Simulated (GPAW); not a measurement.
# CaP2Pd2 (I4/mmm): the Pd L₃ absorption edge, part 2 of 3

What does one-electron theory with a core hole give for the Pd L₃ edge of CaP2Pd2 (I4/mmm)?

GPAW 26.7.0; X-ray absorption from dipole matrix elements to empty bands, plane-wave PAW LDA.

So far. Step 2 (The field without a hole): The mesh shows no gap, so the system is treated as a metal and the core electron is put at the Fermi level (neutral cell). Step 3 (Spectrum without a core hole, Pd atom 1): Main maxima below 30 eV (height): 3.8 eV (1.71) and 22.8 eV (0.86). At an L edge the dipole rule selects empty d (and weakly s) states on the absorber, and the strong line at the onset measures the empty part of its d band.

## (5) Spectrum with XCH, Pd atom 1

The holes are 5.7 Å apart. In GPAW the data set carries the hole's charge, so charge=0 means a charged cell and charge=-1 a neutral one. The excited electron is kept in the cell, where it fills the lowest empty states and screens the hole. After the field has converged, empty bands are computed with the density fixed and the dipole matrix elements are summed.

xas.py

```python
import numpy as np
from ase import Atoms
from ase.parallel import parprint, paropen
from gpaw import GPAW, PW, FermiDirac, Mixer, MixerDif, setup_paths
from gpaw.test import gen
setup_paths.insert(0, '.')
gen('Pd', name='fch2p', xcname='LDA', corehole=(2, 1, 1), write_xml=True)
from gpaw.mpi import world
world.barrier()

atoms = Atoms('Pd4Ca2P4',
    cell=[[-2.07772567, 2.07772567, 4.83534148],
     [2.07772567, -2.07772567, 4.83534148],
     [4.15545134, 4.15545134, 0]],
    scaled_positions=[[0, 0.5, 0.25],
     [0.5, 0, 0.75],
     [0.5, 0, 0.25],
     [0, 0.5, 0.75],
     [0, 0, 0],
     [0.5, 0.5, 0.5],
     [0.38810132, 0.38810132, 0],
     [0.88810132, 0.88810132, 0.5],
     [0.61189868, 0.61189868, 0],
     [0.11189868, 0.11189868, 0.5]],
    pbc=True)
atoms.calc = calc = GPAW(legacy_gpaw=True, mode=PW(430, force_complex_dtype=True), xc='LDA', setups={0: 'fch2p'},
    kpts={'size': (5, 5, 4), 'gamma': True}, occupations=FermiDirac(0.1),
    charge=-1, mixer=Mixer(0.1, 5, 50), maxiter=150,
    convergence={'density': 0.0001, 'eigenstates': 1e-6}, txt='scf.txt')
energy = atoms.get_potential_energy() + calc.get_reference_energy()
ef = calc.get_fermi_level()
out = dict(energy=energy, fermi=ef, forces=atoms.get_forces().tolist())
parprint(f'all-electron energy {energy:.4f} eV, Fermi level {ef:.4f} eV')
ev = np.array([[calc.get_eigenvalues(k, s) for k in range(len(calc.get_ibz_k_points()))] for s in range(calc.get_number_of_spins())])
out['homo'], out['lumo'], out['counts'] = ev[ev < ef].max(), ev[ev > ef].min(), sorted(set((ev < ef).sum((0, 2)).tolist()))
out['filled'] = (ev[:, 0] < ef).sum(1).tolist()

from ase.units import Ha
from gpaw.xas import dipole_matrix_elements
nb = int(calc.get_number_of_electrons() / 2) + 122
top, nb = nb, nb + 8 + nb // 12
nscf = calc.fixed_density(kpts={'size': (5, 5, 5), 'gamma': True}, nbands=nb,
    convergence={'bands': top, 'eigenstates': 5e-3}, maxiter=60, txt='nscf.txt')
cell = atoms.cell.array
ops = [cell.T @ U.T @ np.linalg.inv(cell.T) for U in nscf.wfs.kd.symmetry.op_scc]
E = np.arange(-6, 34, 0.1)
fwhm = np.interp(E, [4, 25], [2.25, 3.5])
Y, X, zero, highest = 0, 0, 1e9, 1e9
for spin in range(nscf.get_number_of_spins()):
    wfs = nscf.wfs
    mine = wfs.bd.get_slice()  # this rank's bands
    A = dipole_matrix_elements(wfs.setups[0])
    eps = np.zeros((wfs.kd.nibzkpts, nb))
    d = np.zeros((3, A.shape[1], wfs.kd.nibzkpts, nb), complex)
    for kpt in wfs.kpt_u:
        if kpt.s == spin and 0 in kpt.P_ani:
            eps[kpt.k, mine] = kpt.eps_n * Ha
            d[:, :, kpt.k, mine] = (kpt.weight * wfs.nspins / 2) ** 0.5 * np.inner(A, kpt.P_ani[0])
    world.sum(eps)
    world.sum(d)
    T = np.einsum('amkn,bmkn->abkn', d, d.conj()).real
    T = sum(np.einsum('ai,ijkn,bj->abkn', R, T, R) for R in ops) / len(ops)
    empty = eps > ef
    zero, highest = min(zero, eps[empty].min()), min(highest, eps[:, top - 1].min())
    lines = [(eps, T, empty)] if spin == 0 else lines + [(eps, T, empty)]
for eps, T, empty in lines:
    f = np.einsum('aakn->akn', T).reshape(3, -1)
    x = eps.ravel() - zero
    w = np.interp(x, E, fwhm) / 2.35482
    g = np.exp(-0.5 * ((E[:, None] - x) / w) ** 2) / (w * (2 * np.pi) ** 0.5)
    Y = Y + (f * empty.ravel()) @ g.T
    X = X + (f * ~empty.ravel()) @ g.T
out.update(E=E.round(2).tolist(), xas=Y.tolist(), xes=X.tolist(), zero=zero, valid=highest - zero, nk=len(eps), nb=nb)
for i in range(0, len(E), 10):
    parprint(f'{E[i]:7.2f}', *(f'{v:10.3e}' for v in Y[:, i]))
import json
with paropen('out.json', 'w') as f:
    json.dump(out, f)
```

Started as:

```
$ OMP_NUM_THREADS=1 mpirun -n 4 gpaw python xas.py
```

Numbers of over 12 decimals in the logs are rounded to 6 here.

Log:

```text
Input parameters:
  charge: -1
  convergence: {density: 0.0001,
                eigenstates: 1e-06}
  kpts: {gamma: True,
         size: (5, 5, 4)}
  maxiter: 150
  mixer: {backend: pulay,
          beta: 0.1,
          method: separate,
          nmaxold: 5,
          weight: 50}
  mode: {ecut: 430.0,
         force_complex_dtype: True,
         name: pw}
  occupations: {fixmagmom: False,
                name: fermi-dirac,
                width: 0.1}
  setups: {0: fch2p}

Initialize ...

[... PAW data sets ...]

Reference energy: -619195.816928  # eV

Spin-paired calculation

[... convergence settings ...]
Symmetries present (total): 2
  [... symmetry matrices ...]

100 k-points: 5 x 5 x 4 Monkhorst-Pack grid + [0.000000,0.000000,1/8]
39 k-points in the irreducible part of the Brillouin zone
       k-points in crystal coordinates                weights
   0:     0.00000000    0.00000000    0.00000000          1/100
   1:     0.00000000    0.00000000    0.25000000          2/100
   2:     0.00000000    0.00000000    0.50000000          1/100
   3:     0.00000000    0.20000000    0.00000000          2/100
   4:     0.00000000    0.20000000    0.25000000          4/100
   5:     0.00000000    0.20000000    0.50000000          2/100
   6:     0.00000000    0.40000000    0.00000000          2/100
   7:     0.00000000    0.40000000    0.25000000          4/100
   8:     0.00000000    0.40000000    0.50000000          2/100
   9:     0.20000000   -0.40000000    0.00000000          2/100
          ...
  38:     0.40000000    0.40000000    0.50000000          2/100

Wave functions: Plane wave expansion
  Cutoff energy: 430.000 eV
  Number of coefficients (min, max): 3350, 3420
  Pulay-stress correction: 0.000000 eV/Ang^3 (de/decut=0.000000)
  Using FFTW library
  Wavefunction extrapolation:
    Improved wavefunction reuse through dual PAW basis

Occupation numbers: Fermi-Dirac:
  width: 0.1000  # eV

Eigensolver
   Davidson(niter=2)

Densities:
  Coarse grid: 28*28*30 grid
  Fine grid: 56*56*60 grid
  Total Charge: 0.000000

Density mixing:
  Method: separate
  Backend: pulay
  Linear mixing parameter: 0.1
  old densities: 5
  Width of damping distribution: 1.1
  Damping of long wavelength oscillations: 50

[... Hamiltonian set-up ...]
Number of atoms: 10
Number of atomic orbitals: 74
Number of bands in calculation: 67
Number of valence electrons: 105
Bands to converge: occupied

... initialized

Initializing position-dependent things.

Density initialized from atomic densities
Creating initial wave functions:
  67 bands from LCAO basis set

             P

       P     Ca

               Pd
       PPd         Pd

            Pd

       Ca

Atomic positions and initial magnetic moments

Positions:
   0 Pd     2.077726    0.000000    2.417671    ( 0.0000,  0.0000,  0.0000)
   1 Pd     2.077726    4.155451    2.417671    ( 0.0000,  0.0000,  0.0000)
   2 Pd     0.000000    2.077726    2.417671    ( 0.0000,  0.0000,  0.0000)
   3 Pd     4.155451    2.077726    2.417671    ( 0.0000,  0.0000,  0.0000)
   4 Ca     0.000000    0.000000    0.000000    ( 0.0000,  0.0000,  0.0000)
   5 Ca     2.077726    2.077726    4.835341    ( 0.0000,  0.0000,  0.0000)
   6 P      0.000000   -0.000000    3.753205    ( 0.0000,  0.0000,  0.0000)
   7 P      2.077726    2.077726    8.588546    ( 0.0000,  0.0000,  0.0000)
   8 P     -0.000000    0.000000    5.917478    ( 0.0000,  0.0000,  0.0000)
   9 P      2.077726    2.077726    1.082137    ( 0.0000,  0.0000,  0.0000)

Unit cell:
           periodic     x           y           z      points  spacing
  1. axis:    yes   -2.077726    2.077726    4.835341    28     0.1794
  2. axis:    yes    2.077726   -2.077726    4.835341    28     0.1794
  3. axis:    yes    4.155451    4.155451    0.000000    30     0.1959

  Lengths:   5.658128   5.658128   5.876696
  Angles:   90.000000  90.000000  62.572556

Effective grid spacing dv^(1/3) = 0.1922

iter:   1   -77.007365
iter:   2   -67.045510   -0.20  -1.07
iter:   3   -64.396570   -0.70  -1.30
iter:   4   -64.101895   -1.50  -1.50
iter:   5   -63.833479   -1.79  -1.63
iter:   6   -63.755099   -2.40  -1.92
iter:   7   -63.777937   -2.07  -2.24
iter:   8   -63.718775   -2.89  -2.69
iter:   9   -63.710922   -3.01  -2.94
iter:  10   -63.710489c  -4.44  -3.24
iter:  11   -63.710344c  -4.86  -3.30
iter:  12   -63.710386c  -5.10  -3.53
iter:  13   -63.710338c  -5.37  -3.78
iter:  14   -63.710415c  -5.39  -3.79
iter:  15   -63.710350c  -5.39  -3.85
iter:  16   -63.710345c  -6.72c -4.19c

Converged after 16 iterations.

Dipole moment: (-0.124529, -0.124529, 0.000000) |e|*Ang

Energy contributions relative to reference atoms: (reference = -619195.816928)

Kinetic:        +36.370008
Potential:      -40.973998
External:        +0.000000
XC:             -57.147489
Entropy (-ST):   -0.104634
Local:           -1.906549
SIC:             +0.000000
--------------------------
Free energy:    -63.762662
Extrapolated:   -63.710345

Showing only first 2 kpts
 Kpt  Band  Eigenvalues  Occupancy
  0    50      7.54144    1.99999
  0    51      7.95726    1.99968
  0    52      8.44751    1.95743
  0    53      8.45144    1.95576

  1    50      7.65505    1.99998
  1    51      7.72417    1.99997
  1    52      8.06907    1.99901
[...]
Fermi level: 8.83032

No gap
No difference between direct/indirect transitions

Forces in eV/Ang:
  0 Pd    0.00000    0.00000    0.00000
  1 Pd   -0.00000   -0.00000    0.00000
  2 Pd    0.00000    0.00000    0.00000
  3 Pd   -0.00000   -0.00000    0.00000
  4 Ca   -0.09348   -0.09348    0.00000
  5 Ca    0.09348    0.09348    0.00000
  6 P    -0.71017   -0.00007   -0.05025
  7 P     0.71017    0.00007   -0.05025
  8 P    -0.00007   -0.71017    0.05025
  9 P     0.00007    0.71017    0.05025
Scalar-relativistic atomic LDA calculation for Pd (Palladium, Z=46)
Core hole in 2p state (2p occupation: 5.0)
600 radial gridpoints.
|------------------------------------------------|
|------------------------------------------------|
[... the atom generator's iteration count ...]

Energy contributions:
-------------------------
Kinetic:    +5098.428595
XC:          -134.424208
Potential:  -9883.942445
-------------------------
Total:      -4919.938057

state      eigenvalue         ekin         rmax
-----------------------------------------------
1s^2.0 :  -892.398049  1124.251513        0.021
2s^2.0 :  -133.384537   234.323541        0.116
2p^5.0 :  -120.666908   224.407343        0.093
3s^2.0 :   -24.790166    65.749778        0.338
3p^6.0 :   -20.481673    61.454361        0.330
3d^10.0:   -13.571243    56.309536        0.274
4s^2.0 :    -3.686875    16.689598        0.832
4p^6.0 :    -2.413100    13.900480        0.883
4d^10.0:    -0.589396     7.913861        1.033
5p^0.0 :    -0.231427     1.055959        3.018
5s^0.0 :    -0.414986     1.827655        2.391
-----------------------------------------------
(units: Bohr and Hartree)

Generating PAW setup
Kinetic energy of the core from tauc = 5053.991019200469
Cutoffs:
rc(s)=2.320
rc(p)=2.570
rc(d)=2.320
rc(vbar)=2.300
rc(comp)=2.250
rc(nct)=2.570

Kinetic energy of the core states: 4935.887101
Charge: 1.0
Core electrons: 29.0
Valence electrons: 16.0
Pseudo-core charge: 0.058290
Shape function alpha=1.975
Pseudo-electron charge 4.505477
state    eigenvalue         norm
--------------------------------
5s(0) :    -0.414986     1.036677
*s    :     0.585014
4p(6) :    -2.413100     0.084719
5p(0) :    -0.231427     1.008365
4d(10):    -0.589396     0.393887
*d    :     0.410604
--------------------------------

Diagonalizing with gridspacing h=0.050

state   all-electron     PAW
-------------------------------
5s:      -0.414986    -0.415297
4p:      -2.413100    -2.413438
4d:      -0.589396    -0.590147
*f:                   -0.016713
-------------------------------
all-electron energy -619259.5273 eV, Fermi level 8.8303 eV
[...]
31.00  4.179e-06  4.179e-06  4.086e-06
  32.00  4.330e-06  4.330e-06  4.217e-06
  33.00  4.386e-06  4.386e-06  4.347e-06
```

The job ended after 2 min (4 MPI ranks of Intel Xeon Platinum 8375C at 2.90GHz (Ice Lake), shared host; peak memory 0.5 GiB; 8.2 min of CPU time).

The Pd L₃ spectrum, Pd atom 1, excited-electron core hole (neutral cell) (energy from the lowest empty level; intensity scaled to a mean of 1 over the first 20 eV; polarised curves are means over the symmetry-equivalent atoms):

```csv
E (eV),isotropic,ε ⊥ c,ε ∥ c
-2.0,0.02,0.02,0.02
-1.5,0.07,0.06,0.08
-1.0,0.17,0.15,0.19
-0.5,0.33,0.31,0.38
0.0,0.54,0.50,0.63
0.5,0.77,0.70,0.90
1.0,0.97,0.88,1.14
1.5,1.13,1.03,1.32
2.0,1.26,1.18,1.41
2.5,1.38,1.34,1.46
3.0,1.49,1.49,1.49
3.5,1.55,1.58,1.48
4.0,1.52,1.56,1.43
4.5,1.40,1.43,1.33
5.0,1.25,1.27,1.21
5.5,1.12,1.13,1.11
6.0,1.05,1.05,1.06
6.5,1.02,1.00,1.04
7.0,0.99,0.96,1.03
7.5,0.93,0.90,1.00
8.0,0.86,0.82,0.92
8.5,0.77,0.75,0.83
9.0,0.72,0.70,0.74
9.5,0.70,0.71,0.69
10.0,0.73,0.76,0.67
10.5,0.78,0.83,0.68
11.0,0.83,0.88,0.72
11.5,0.86,0.90,0.77
12.0,0.87,0.89,0.82
12.5,0.87,0.87,0.86
13.0,0.86,0.85,0.89
13.5,0.85,0.83,0.90
14.0,0.85,0.83,0.90
14.5,0.88,0.85,0.93
15.0,0.92,0.89,0.97
15.5,0.96,0.94,1.02
16.0,1.01,0.98,1.06
16.5,1.02,1.00,1.07
17.0,1.02,0.99,1.06
17.5,1.00,0.98,1.04
18.0,0.98,0.97,1.02
18.5,0.98,0.96,1.00
19.0,0.99,0.98,1.00
19.5,1.00,1.00,1.01
20.0,1.02,1.03,1.01
20.5,1.04,1.05,1.02
21.0,1.05,1.07,1.02
21.5,1.06,1.08,1.03
22.0,1.07,1.08,1.03
22.5,1.07,1.08,1.04
23.0,1.06,1.07,1.03
23.5,1.04,1.05,1.02
24.0,1.02,1.02,1.00
24.5,0.98,0.99,0.97
25.0,0.95,0.95,0.94
25.5,0.92,0.92,0.91
26.0,0.89,0.89,0.89
26.5,0.86,0.86,0.87
27.0,0.85,0.84,0.86
27.5,0.84,0.84,0.86
28.0,0.85,0.84,0.86
28.5,0.87,0.86,0.88
29.0,0.90,0.89,0.90
29.5,0.93,0.93,0.93
30.0,0.96,0.96,0.95
30.5,0.99,0.99,0.98
31.0,1.01,1.02,0.99
31.5,1.03,1.04,1.01
32.0,1.05,1.05,1.03
```

Main maxima below 30 eV (height): 3.6 eV (1.55), 16.6 eV (1.02) and 22.2 eV (1.07). 

## (6) Cell without a hole, the energy reference

The cell and mesh change for the next run, so it gets a reference energy of its own.

scf.py

```python
import numpy as np
from ase import Atoms
from ase.parallel import parprint, paropen
from gpaw import GPAW, PW, FermiDirac, Mixer, MixerDif, setup_paths
from gpaw.test import gen
setup_paths.insert(0, '.')
gen('Pd', name='nch2p', xcname='LDA', corehole=(2, 1, 0), write_xml=True)
from gpaw.mpi import world
world.barrier()

atoms = Atoms('Pd2CaP2',
    cell=[[0, -4.15545134, 0],
     [-4.15545134, 0, 0],
     [2.07772567, -2.07772567, -4.83534148]],
    scaled_positions=[[0.25, 0.25, 0.5],
     [0.75, 0.75, 0.5],
     [0, 0, 0],
     [0.38810132, 0.61189868, 0.22379736],
     [0.61189868, 0.38810132, 0.77620264]],
    pbc=True)
atoms.calc = calc = GPAW(legacy_gpaw=True, mode=PW(430, force_complex_dtype=True), xc='LDA', setups={0: 'nch2p'},
    kpts={'size': (7, 7, 7), 'gamma': True}, occupations=FermiDirac(0.1),
    charge=0, mixer=Mixer(0.1, 5, 50), maxiter=150,
    convergence={'density': 0.0001, 'eigenstates': 1e-6}, txt='scf.txt')
energy = atoms.get_potential_energy() + calc.get_reference_energy()
ef = calc.get_fermi_level()
out = dict(energy=energy, fermi=ef, forces=atoms.get_forces().tolist())
parprint(f'all-electron energy {energy:.4f} eV, Fermi level {ef:.4f} eV')
ev = np.array([[calc.get_eigenvalues(k, s) for k in range(len(calc.get_ibz_k_points()))] for s in range(calc.get_number_of_spins())])
out['homo'], out['lumo'], out['counts'] = ev[ev < ef].max(), ev[ev > ef].min(), sorted(set((ev < ef).sum((0, 2)).tolist()))
out['filled'] = (ev[:, 0] < ef).sum(1).tolist()
import json
with paropen('out.json', 'w') as f:
    json.dump(out, f)
```

Started as:

```
$ OMP_NUM_THREADS=1 mpirun -n 4 gpaw python scf.py
```

Log:

```text
Input parameters:
  convergence: {density: 0.0001,
                eigenstates: 1e-06}
  kpts: {gamma: True,
         size: (7, 7, 7)}
  maxiter: 150
  mixer: {backend: pulay,
          beta: 0.1,
          method: separate,
          nmaxold: 5,
          weight: 50}
  mode: {ecut: 430.0,
         force_complex_dtype: True,
         name: pw}
  occupations: {fixmagmom: False,
                name: fermi-dirac,
[...]
<dir> UserWarning: Initial realspace grid (20,20,28) inconsistent with symmetries.
  warnings.warn(
<dir> UserWarning: Using symmetrized grid: (28,28,28).

  warnings.warn('Using symmetrized grid: ({},{},{}).\n'.format(*N_c))
<dir> UserWarning: Initial realspace grid (20,20,28) inconsistent with symmetries.
  warnings.warn(
<dir> UserWarning: Using symmetrized grid: (28,28,28).

  warnings.warn('Using symmetrized grid: ({},{},{}).\n'.format(*N_c))
all-electron energy -311237.1463 eV, Fermi level 8.7016 eV
[key lines of the parts left out:]
Converged after 14 iterations.
Dipole moment: (-0.000000, -0.000000, 0.000000) |e|*Ang
Free energy:    -29.393942
Fermi level: 8.70157
```

Elapsed: 20 s, on 4 MPI ranks; peak memory 0.23 GiB; 80 s of CPU time.

## (7) Spectrum with XCH, Pd atom 1

A smaller cell brings the holes closer; here they are 4.2 Å apart.

Changed against the first core-hole run: supercell atoms from 10 to 5; the field's mesh follows (5×5×4 to 7×7×7).

Edit xas.py of step 5 so:

```diff
@@ -10,19 +10,14 @@
 
-atoms = Atoms('Pd4Ca2P4',
-    cell=[[-2.07772567, 2.07772567, 4.83534148],
-     [2.07772567, -2.07772567, 4.83534148],
-     [4.15545134, 4.15545134, 0]],
-    scaled_positions=[[0, 0.5, 0.25],
-     [0.5, 0, 0.75],
-     [0.5, 0, 0.25],
-     [0, 0.5, 0.75],
+atoms = Atoms('Pd2CaP2',
+    cell=[[0, -4.15545134, 0],
+     [-4.15545134, 0, 0],
+     [2.07772567, -2.07772567, -4.83534148]],
+    scaled_positions=[[0.25, 0.25, 0.5],
+     [0.75, 0.75, 0.5],
      [0, 0, 0],
-     [0.5, 0.5, 0.5],
-     [0.38810132, 0.38810132, 0],
-     [0.88810132, 0.88810132, 0.5],
-     [0.61189868, 0.61189868, 0],
-     [0.11189868, 0.11189868, 0.5]],
+     [0.38810132, 0.61189868, 0.22379736],
+     [0.61189868, 0.38810132, 0.77620264]],
     pbc=True)
 atoms.calc = calc = GPAW(legacy_gpaw=True, mode=PW(430, force_complex_dtype=True), xc='LDA', setups={0: 'fch2p'},
-    kpts={'size': (5, 5, 4), 'gamma': True}, occupations=FermiDirac(0.1),
+    kpts={'size': (7, 7, 7), 'gamma': True}, occupations=FermiDirac(0.1),
     charge=-1, mixer=Mixer(0.1, 5, 50), maxiter=150,
@@ -39,5 +34,5 @@
 from gpaw.xas import dipole_matrix_elements
-nb = int(calc.get_number_of_electrons() / 2) + 122
+nb = int(calc.get_number_of_electrons() / 2) + 63
 top, nb = nb, nb + 8 + nb // 12
-nscf = calc.fixed_density(kpts={'size': (5, 5, 5), 'gamma': True}, nbands=nb,
+nscf = calc.fixed_density(kpts={'size': (7, 7, 7), 'gamma': True}, nbands=nb,
     convergence={'bands': top, 'eigenstates': 5e-3}, maxiter=60, txt='nscf.txt')
```

Started as:

```
$ OMP_NUM_THREADS=1 mpirun -n 4 gpaw python xas.py
```

Log:

```text
Input parameters:
  charge: -1
  convergence: {density: 0.0001,
                eigenstates: 1e-06}
  kpts: {gamma: True,
         size: (7, 7, 7)}
  maxiter: 150
  mixer: {backend: pulay,
          beta: 0.1,
          method: separate,
          nmaxold: 5,
          weight: 50}
  mode: {ecut: 430.0,
         force_complex_dtype: True,
         name: pw}
  occupations: {fixmagmom: False,
[...]
warnings.warn('Using symmetrized grid: ({},{},{}).\n'.format(*N_c))
<dir> UserWarning: Using symmetrized grid: (28,28,28).

  warnings.warn('Using symmetrized grid: ({},{},{}).\n'.format(*N_c))
<dir> UserWarning: Using symmetrized grid: (28,28,28).

  warnings.warn('Using symmetrized grid: ({},{},{}).\n'.format(*N_c))
all-electron energy -308022.3827 eV, Fermi level 8.9896 eV
[...]
32.00  4.338e-06  4.338e-06  4.266e-06
  33.00  4.411e-06  4.411e-06  4.417e-06
[key lines of the parts left out:]
Converged after 16 iterations.
Dipole moment: (0.079494, 0.079494, 0.000000) |e|*Ang
Free energy:    -34.366304
Fermi level: 8.98964
```

It took 43 s on 4 MPI ranks; peak memory 0.31 GiB.

These settings depart from the first run's and aren't meant as converged.

Against the first run the r.m.s. difference is 2 %. The highest intensity below 24 eV goes from 3.6 eV (1.55) to 3.4 eV (1.53).

```csv
E (eV),first run,this run
-2.0,0.02,0.02
-0.5,0.33,0.31
1.0,0.97,1.01
2.5,1.38,1.40
4.0,1.52,1.48
5.5,1.12,1.10
7.0,0.99,0.98
8.5,0.77,0.76
10.0,0.73,0.75
11.5,0.86,0.86
13.0,0.86,0.84
14.5,0.88,0.89
16.0,1.01,1.01
17.5,1.00,0.99
19.0,0.99,0.99
20.5,1.04,1.04
22.0,1.07,1.06
23.5,1.04,1.03
25.0,0.95,0.94
26.5,0.86,0.85
28.0,0.85,0.86
29.5,0.93,0.93
31.0,1.01,1.01
```

(Part 2 of 3 ends here.)

[Banner, clock and machine lines of the logs are left out without a mark of their own.]

[Logs are printed without paths, hosts, clocks, repeated set-up lines and the standing remarks that a program may print on its own settings, such as how far it seeks lower states.]

[Hosts, paths, dates, database ids (printed as entryN), source tags and the programs' standing remarks are cut or masked in the printed files.]

[Lists of maxima count a maximum above −3 eV only where it reaches 4 % of the highest in the window and stands out from its surroundings by 2 % of it (1.5 % where it reaches 55 %); shoulders and weaker maxima are passed over, and of the rest the first, up to two pre-edge ones and the few strongest are named.]
